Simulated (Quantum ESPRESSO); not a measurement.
# Bands by layer and vacuum level of bilayer TlF, part 8 of 11

Aim: the bands that angle-resolved photoemission would see on bilayer TlF, and the vacuum level.

Quantum ESPRESSO 7.5; DFT, PBE, plane waves, ultrasoft GBRV pseudopotentials, scalar-relativistic (the session's first sound run).

So far. Step 2 (The crystal that the slab is cut from): At this level the gap is 2.05 eV on the k-mesh of the self-consistent run, which can miss the band edges. Step 3 (Relaxing the atoms): Moves this large partly reflect the lattice, which isn't this functional's own: the parent crystal stands at 1.2 GPa.

## Step 10: With spin–orbit coupling

Level of this step: DFT, PBE, plane waves, norm-conserving PseudoDojo pseudopotentials, with spin-orbit coupling (Quantum ESPRESSO).

The bands are solved at chosen points on the fixed potential.

File bands.in:

```
&control
  calculation = 'bands'
  prefix = 'pes'
  outdir = './tmp'
  pseudo_dir = './pp'
  verbosity = 'high'
/
&system
  ibrav = 0
  nat = 4
  ntyp = 2
  ecutwfc = 84.0
  ecutrho = 336.0
  occupations = 'smearing'
  nbnd = 56
  smearing = 'fd'
  degauss = 0.00147
  noncolin = .true.
  lspinorb = .true.
/
&electrons
  conv_thr = 2.4e-08
  mixing_beta = 0.3
  electron_maxstep = 120
  mixing_mode = 'local-TF'
  diago_full_acc = .true.
/
ATOMIC_SPECIES
Tl 204.3800 Tl.upf
F 18.9984 F.upf
CELL_PARAMETERS angstrom
 3.803999890 0.000000000 0.000000000
 0.000000000 3.803999890 0.000000000
 0.000000000 0.000000000 18.059999200
ATOMIC_POSITIONS crystal
Tl 0.000000000 0.000000000 0.587230510
F 0.500000000 0.500000000 0.550218970
Tl 0.500000000 0.500000000 0.412769490
F 0.000000000 0.000000000 0.449781030
K_POINTS crystal
61
 0.50000000 0.50000000 0.00000000 1
 0.47500000 0.47500000 0.00000000 1
 0.45000000 0.45000000 0.00000000 1
 0.42500000 0.42500000 0.00000000 1
 0.40000000 0.40000000 0.00000000 1
 0.37500000 0.37500000 0.00000000 1
 ! [... 53 more points ...]
 0.50000000 0.47500000 0.00000000 1
 0.50000000 0.50000000 0.00000000 1
```

Started as:

```
$ OMP_NUM_THREADS=1 mpirun -n 4 pw.x -nk 4 -in bands.in > bands.out
```

The log of the run:

```text
[banner, memory and clock lines left out]
Program PWSCF v.7.5 starts

          URL

     Atomic positions and unit cell read from directory:
     ./tmp/pes.save/

     Message from routine setup:
     using ibrav=0 with symmetry is DISCOURAGED, use correct ibrav instead

     G-vector sticks info

     bravais-lattice index     =            0
     lattice parameter (alat)  =       7.1885  a.u.
     unit-cell volume          =    1763.5806 (a.u.)^3
     number of atoms/cell      =            4
     number of atomic types    =            2
     number of electrons       =        40.00
     number of Kohn-Sham states=           56
     kinetic-energy cutoff     =      84.0000  Ry
     charge density cutoff     =     336.0000  Ry
     Exchange-correlation= PBE
                           (   1   4   3   4   0   0   0)
     Non magnetic calculation with spin-orbit

     celldm(1)=   7.188518  celldm(2)=   0.000000  celldm(3)=   0.000000
     celldm(4)=   0.000000  celldm(5)=   0.000000  celldm(6)=   0.000000

     crystal axes: (cart. coord. in units of alat)
               a(1) = (   1.000000   0.000000   0.000000 )
               a(2) = (   0.000000   1.000000   0.000000 )
               a(3) = (   0.000000   0.000000   4.747634 )

     reciprocal axes: (cart. coord. in units 2 pi/alat)
               b(1) = (  1.000000  0.000000  0.000000 )
               b(2) = (  0.000000  1.000000  0.000000 )
               b(3) = (  0.000000  0.000000  0.210631 )

     PseudoPot. # 1 for Tl read from file:
     ./pp/Tl.upf
     Pseudo is Norm-conserving + core correction, Zval = 13.0
     Generated using ONCVPSP code by D. R. Hamann
     Using radial grid of 2130 points, 10 beta functions with:
                l(1) =   0
                l(2) =   0
                l(3) =   1
                l(4) =   1
                l(5) =   1
                l(6) =   1
                l(7) =   2
                l(8) =   2
                l(9) =   2
               l(10) =   2

     PseudoPot. # 2 for F  read from file:
     ./pp/F.upf
     Pseudo is Norm-conserving + core correction, Zval =  7.0
     Generated using ONCVPSP code by D. R. Hamann
     Using radial grid of  832 points,  8 beta functions with:
                l(1) =   0
                l(2) =   0
                l(3) =   1
                l(4) =   1
                l(5) =   1
                l(6) =   1
                l(7) =   2
                l(8) =   2

     atomic species   valence    mass     pseudopotential
     Tl               13.00   204.38000     Tl( 1.00)
     F                 7.00    18.99840     F ( 1.00)

     16 Sym. Ops., with inversion, found ( 8 have fractional translation)

                                    s                        frac. trans.

      isym =  1     identity

 cryst.   s( 1) = (     1          0          0      )
                  (     0          1          0      )
                  (     0          0          1      )

 cart.    s( 1) = (  1.0000000  0.0000000  0.0000000 )
                  (  0.0000000  1.0000000  0.0000000 )
                  (  0.0000000  0.0000000  1.0000000 )

      isym =  2     180 deg rotation - cart. axis [0,0,1]

 cryst.   s( 2) = (    -1          0          0      )
                  (     0         -1          0      )
                  (     0          0          1      )

 cart.    s( 2) = ( -1.0000000  0.0000000  0.0000000 )
                  (  0.0000000 -1.0000000  0.0000000 )
                  (  0.0000000  0.0000000  1.0000000 )

      isym =  3     180 deg rotation - cart. axis [0,1,0]

 cryst.   s( 3) = (    -1          0          0      )    f =(  0.5000000 )
                  (     0          1          0      )       ( -0.5000000 )
                  (     0          0         -1      )       (  0.0000000 )

 cart.    s( 3) = ( -1.0000000  0.0000000  0.0000000 )    f =(  0.5000000 )
                  (  0.0000000  1.0000000  0.0000000 )       ( -0.5000000 )
                  (  0.0000000  0.0000000 -1.0000000 )       (  0.0000000 )

      isym =  4     180 deg rotation - cart. axis [1,0,0]

 cryst.   s( 4) = (     1          0          0      )    f =( -0.5000000 )
                  (     0         -1          0      )       (  0.5000000 )
                  (     0          0         -1      )       (  0.0000000 )

 cart.    s( 4) = (  1.0000000  0.0000000  0.0000000 )    f =( -0.5000000 )
                  (  0.0000000 -1.0000000  0.0000000 )       (  0.5000000 )
                  (  0.0000000  0.0000000 -1.0000000 )       (  0.0000000 )

      isym =  5     180 deg rotation - cart. axis [1,1,0]

 cryst.   s( 5) = (     0          1          0      )    f =( -0.5000000 )
                  (     1          0          0      )       ( -0.5000000 )
                  (     0          0         -1      )       (  0.0000000 )

 cart.    s( 5) = (  0.0000000  1.0000000  0.0000000 )    f =( -0.5000000 )
                  (  1.0000000  0.0000000  0.0000000 )       ( -0.5000000 )
                  (  0.0000000  0.0000000 -1.0000000 )       (  0.0000000 )

      isym =  6     180 deg rotation - cart. axis [1,-1,0]

 cryst.   s( 6) = (     0         -1          0      )    f =(  0.5000000 )
                  (    -1          0          0      )       (  0.5000000 )
                  (     0          0         -1      )       (  0.0000000 )

 cart.    s( 6) = (  0.0000000 -1.0000000  0.0000000 )    f =(  0.5000000 )
                  ( -1.0000000  0.0000000  0.0000000 )       (  0.5000000 )
                  (  0.0000000  0.0000000 -1.0000000 )       (  0.0000000 )

      isym =  7      90 deg rotation - cart. axis [0,0,-1]

 cryst.   s( 7) = (     0         -1          0      )
                  (     1          0          0      )
                  (     0          0          1      )

 cart.    s( 7) = (  0.0000000  1.0000000  0.0000000 )
                  ( -1.0000000  0.0000000  0.0000000 )
                  (  0.0000000  0.0000000  1.0000000 )

      isym =  8      90 deg rotation - cart. axis [0,0,1]

 cryst.   s( 8) = (     0          1          0      )
                  (    -1          0          0      )
                  (     0          0          1      )

 cart.    s( 8) = (  0.0000000 -1.0000000  0.0000000 )
                  (  1.0000000  0.0000000  0.0000000 )
                  (  0.0000000  0.0000000  1.0000000 )

      isym =  9     inversion

 cryst.   s( 9) = (    -1          0          0      )    f =(  0.5000000 )
[...]
cart.    s( 9) = ( -1.0000000  0.0000000  0.0000000 )    f =(  0.5000000 )
[...]
isym = 10     inv. 180 deg rotation - cart. axis [0,0,1]

 cryst.   s(10) = (     1          0          0      )    f =( -0.5000000 )
[...]
1        Tl     tau(   1) = (  0.0000000  0.0000000  0.5872305  )
         2        F      tau(   2) = (  0.5000000  0.5000000  0.5502190  )
         3        Tl     tau(   3) = (  0.5000000  0.5000000  0.4127695  )
         4        F      tau(   4) = (  0.0000000  0.0000000  0.4497810  )

     number of k points=    61  Fermi-Dirac smearing, width (Ry)=  0.0015
                       cart. coord. in units 2pi/alat
        k(    1) = (   0.5000000   0.5000000   0.0000000), wk =   0.0163934
        k(    2) = (   0.4750000   0.4750000   0.0000000), wk =   0.0163934
        k(    3) = (   0.4500000   0.4500000   0.0000000), wk =   0.0163934
        k(    4) = (   0.4250000   0.4250000   0.0000000), wk =   0.0163934
        k(    5) = (   0.4000000   0.4000000   0.0000000), wk =   0.0163934
        k(    6) = (   0.3750000   0.3750000   0.0000000), wk =   0.0163934
        k(    7) = (   0.3500000   0.3500000   0.0000000), wk =   0.0163934
        k(    8) = (   0.3250000   0.3250000   0.0000000), wk =   0.0163934
        k(    9) = (   0.3000000   0.3000000   0.0000000), wk =   0.0163934
        k(   10) = (   0.2750000   0.2750000   0.0000000), wk =   0.0163934
        k(   11) = (   0.2500000   0.2500000   0.0000000), wk =   0.0163934
        k(   12) = (   0.2250000   0.2250000   0.0000000), wk =   0.0163934
        k(   13) = (   0.2000000   0.2000000   0.0000000), wk =   0.0163934
        k(   14) = (   0.1750000   0.1750000   0.0000000), wk =   0.0163934
        k(   15) = (   0.1500000   0.1500000   0.0000000), wk =   0.0163934
        k(   16) = (   0.1250000   0.1250000   0.0000000), wk =   0.0163934
[...]
cryst. coord.
[...]
k(   54) = (   0.5000000   0.3250000   0.0000000), wk =   0.0163934
        k(   55) = (   0.5000000   0.3500000   0.0000000), wk =   0.0163934
        k(   56) = (   0.5000000   0.3750000   0.0000000), wk =   0.0163934
        k(   57) = (   0.5000000   0.4000000   0.0000000), wk =   0.0163934
        k(   58) = (   0.5000000   0.4250000   0.0000000), wk =   0.0163934
        k(   59) = (   0.5000000   0.4500000   0.0000000), wk =   0.0163934
        k(   60) = (   0.5000000   0.4750000   0.0000000), wk =   0.0163934
        k(   61) = (   0.5000000   0.5000000   0.0000000), wk =   0.0163934

     Dense  grid:   183191 G-vectors     FFT dimensions: (  48,  48, 200)

     Dynamical RAM for                 wfc:      39.18 MB

     Dynamical RAM for     wfc (w. buffer):      39.18 MB

     Dynamical RAM for           str. fact:       5.59 MB

     Dynamical RAM for           local pot:       0.00 MB

     Dynamical RAM for          nlocal pot:      40.58 MB

     Dynamical RAM for                qrad:       7.71 MB

     Dynamical RAM for          rho,v,vnew:      75.73 MB

     Dynamical RAM for           G-vectors:      11.88 MB

     Dynamical RAM for          h,s,v(r/c):       0.57 MB

     Dynamical RAM for          <psi|beta>:       0.20 MB

     Dynamical RAM for                 psi:      78.37 MB

     Dynamical RAM for                hpsi:      78.37 MB

     Dynamical RAM for      wfcinit/wfcrot:      58.85 MB

     The potential is recalculated from file :
     ./tmp/pes.save/charge-density

     Starting wfcs are   52 randomized atomic wfcs +    4 random wfcs

     Band Structure Calculation
     Davidson diagonalization with overlap

     Computing kpt #:     1  of    16 on this pool

     Computing kpt #:     2  of    16 on this pool

     Computing kpt #:     3  of    16 on this pool

     Computing kpt #:     4  of    16 on this pool

     Computing kpt #:     5  of    16 on this pool

     Computing kpt #:     6  of    16 on this pool

     Computing kpt #:     7  of    16 on this pool

     Computing kpt #:     8  of    16 on this pool

     Computing kpt #:     9  of    16 on this pool

     Computing kpt #:    10  of    16 on this pool

     Computing kpt #:    11  of    16 on this pool

     Computing kpt #:    12  of    16 on this pool

     Computing kpt #:    13  of    16 on this pool

     Computing kpt #:    14  of    16 on this pool

     Computing kpt #:    15  of    16 on this pool

     Computing kpt #:    16  of    16 on this pool

     ethr =  6.00E-11,  avg # of iterations = 47.4

     End of band structure calculation

          k = 0.5000 0.5000 0.0000 ( 22724 PWs)   bands (ev):

   -22.4515 -22.4515 -22.4515 -22.4515 -12.1353 -12.1353 -12.1353 -12.1353
   -12.0475 -12.0475 -12.0475 -12.0475 -10.0210 -10.0210 -10.0210 -10.0210
    -9.8748  -9.8748  -9.8748  -9.8748  -9.8222  -9.8222  -9.8222  -9.8222
    -5.0002  -5.0002  -5.0002  -5.0002  -4.8211  -4.8211  -4.8211  -4.8211
    -4.2066  -4.2066  -4.2066  -4.2066  -2.7385  -2.7385  -2.7385  -2.7385
     2.5390   2.5390   2.5390   2.5390   3.5219   3.5219   3.5219   3.5219
     4.9923   4.9923   4.9923   4.9923   7.4411   7.4411   7.4411   7.4411

          k = 0.4750 0.4750 0.0000 ( 22776 PWs)   bands (ev):

   -22.4522 -22.4522 -22.4511 -22.4511 -12.1359 -12.1359 -12.1348 -12.1348
   -12.0491 -12.0491 -12.0474 -12.0474 -10.0262 -10.0262 -10.0152 -10.0152
    -9.8762  -9.8762  -9.8744  -9.8744  -9.8268  -9.8268  -9.8211  -9.8211
    -5.0922  -5.0922  -4.9891  -4.9891  -4.8836  -4.8836  -4.7337  -4.7337
    -4.2063  -4.2063  -4.1545  -4.1545  -2.7392  -2.7392  -2.7207  -2.7207
     2.5008   2.5008   2.5726   2.5726   3.5117   3.5117   3.5266   3.5266
     4.9271   4.9271   5.0465   5.0465   7.3141   7.3141   7.4279   7.4279

          k = 0.4500 0.4500 0.0000 ( 22822 PWs)   bands (ev):

   -22.4542 -22.4542 -22.4498 -22.4498 -12.1367 -12.1367 -12.1343 -12.1343
   -12.0519 -12.0519 -12.0488 -12.0488 -10.0304 -10.0304 -10.0090 -10.0090
[...]
k = 0.4250 0.4250 0.0000 ( 22852 PWs)   bands (ev):

[...]
k = 0.4000 0.4000 0.0000 ( 22871 PWs)   bands (ev):

[...]
k = 0.3750 0.3750 0.0000 ( 22899 PWs)   bands (ev):

[...]
k = 0.3500 0.3500 0.0000 ( 22899 PWs)   bands (ev):

[...]
k = 0.3250 0.3250 0.0000 ( 22913 PWs)   bands (ev):

[...]
k = 0.3000 0.3000 0.0000 ( 22913 PWs)   bands (ev):

[...]
k = 0.2750 0.2750 0.0000 ( 22933 PWs)   bands (ev):

[...]
k = 0.2500 0.2500 0.0000 ( 22923 PWs)   bands (ev):

[...]
k = 0.2250 0.2250 0.0000 ( 22959 PWs)   bands (ev):

[...]
k = 0.2000 0.2000 0.0000 ( 22971 PWs)   bands (ev):

[...]
k = 0.1750 0.1750 0.0000 ( 22979 PWs)   bands (ev):

[...]
k = 0.1500 0.1500 0.0000 ( 22985 PWs)   bands (ev):

[...]
k = 0.1250 0.1250 0.0000 ( 22979 PWs)   bands (ev):

[...]
k = 0.5000 0.3250 0.0000 ( 22878 PWs)   bands (ev):

[...]
k = 0.5000 0.3500 0.0000 ( 22872 PWs)   bands (ev):

[...]
k = 0.5000 0.3750 0.0000 ( 22840 PWs)   bands (ev):

[...]
k = 0.5000 0.4000 0.0000 ( 22830 PWs)   bands (ev):

[...]
k = 0.5000 0.4250 0.0000 ( 22822 PWs)   bands (ev):

[...]
k = 0.5000 0.4500 0.0000 ( 22792 PWs)   bands (ev):

[...]
4.9018   4.9018   5.0621   5.0621   7.3060   7.3060   7.3098   7.3098

          k = 0.5000 0.4750 0.0000 ( 22760 PWs)   bands (ev):

   -22.4516 -22.4516 -22.4515 -22.4515 -12.1357 -12.1357 -12.1349 -12.1349
   -12.0485 -12.0485 -12.0472 -12.0472 -10.0248 -10.0248 -10.0169 -10.0169
    -9.8756  -9.8756  -9.8745  -9.8745  -9.8251  -9.8251  -9.8210  -9.8210
    -5.0461  -5.0461  -5.0112  -5.0112  -4.8193  -4.8193  -4.7960  -4.7960
    -4.2011  -4.2011  -4.1837  -4.1837  -2.7383  -2.7383  -2.7301  -2.7301
     2.5130   2.5130   2.5624   2.5624   3.5187   3.5187   3.5222   3.5222
     4.9496   4.9496   5.0298   5.0298   7.3968   7.3968   7.4032   7.4032

          k = 0.5000 0.5000 0.0000 ( 22724 PWs)   bands (ev):

[... further rows ...]
```

It took 6 min on 4 MPI ranks of Intel Xeon 6975P-C (Granite Rapids), shared host.

Numbers from this step:

```
gap on the path              : 3.462 eV
least direct gap on the path : 3.465 eV
valence top on path          : 0.009 eV
```

The electronic bands at the labelled points (eV, zero at the valence-band maximum; v1 is the highest filled band, c1 the lowest empty one):

| point | v4 | v3 | v2 | v1 |
| --- | --- | --- | --- | --- |
| M | -0.55 | -0.55 | -0.55 | -0.55 |
| halfway | -0.63 | -0.63 | -0.14 | -0.14 |
| Γ | -1.63 | -1.63 | -0.45 | -0.45 |
| halfway | -0.91 | -0.91 | -0.32 | -0.32 |
| X | 0.00 | 0.00 | 0.00 | 0.00 |
| halfway | -0.23 | -0.23 | -0.20 | -0.20 |
| M | -0.55 | -0.55 | -0.55 | -0.55 |

[end of part 8 of 11]

[Logs are printed without paths, hosts, clocks, repeated set-up lines and the standing remarks that a program may print on its own settings, such as how far it seeks lower states.]

[Hosts, paths, dates, database ids (printed as entryN), source tags and the programs' standing remarks are cut or masked in the printed files.]

[Maps of the electrostatic potential energy from the unnamed code leave out the sawtooth potential of an applied field or a dipole correction, so their vacuum need not be flat; work functions include it.]
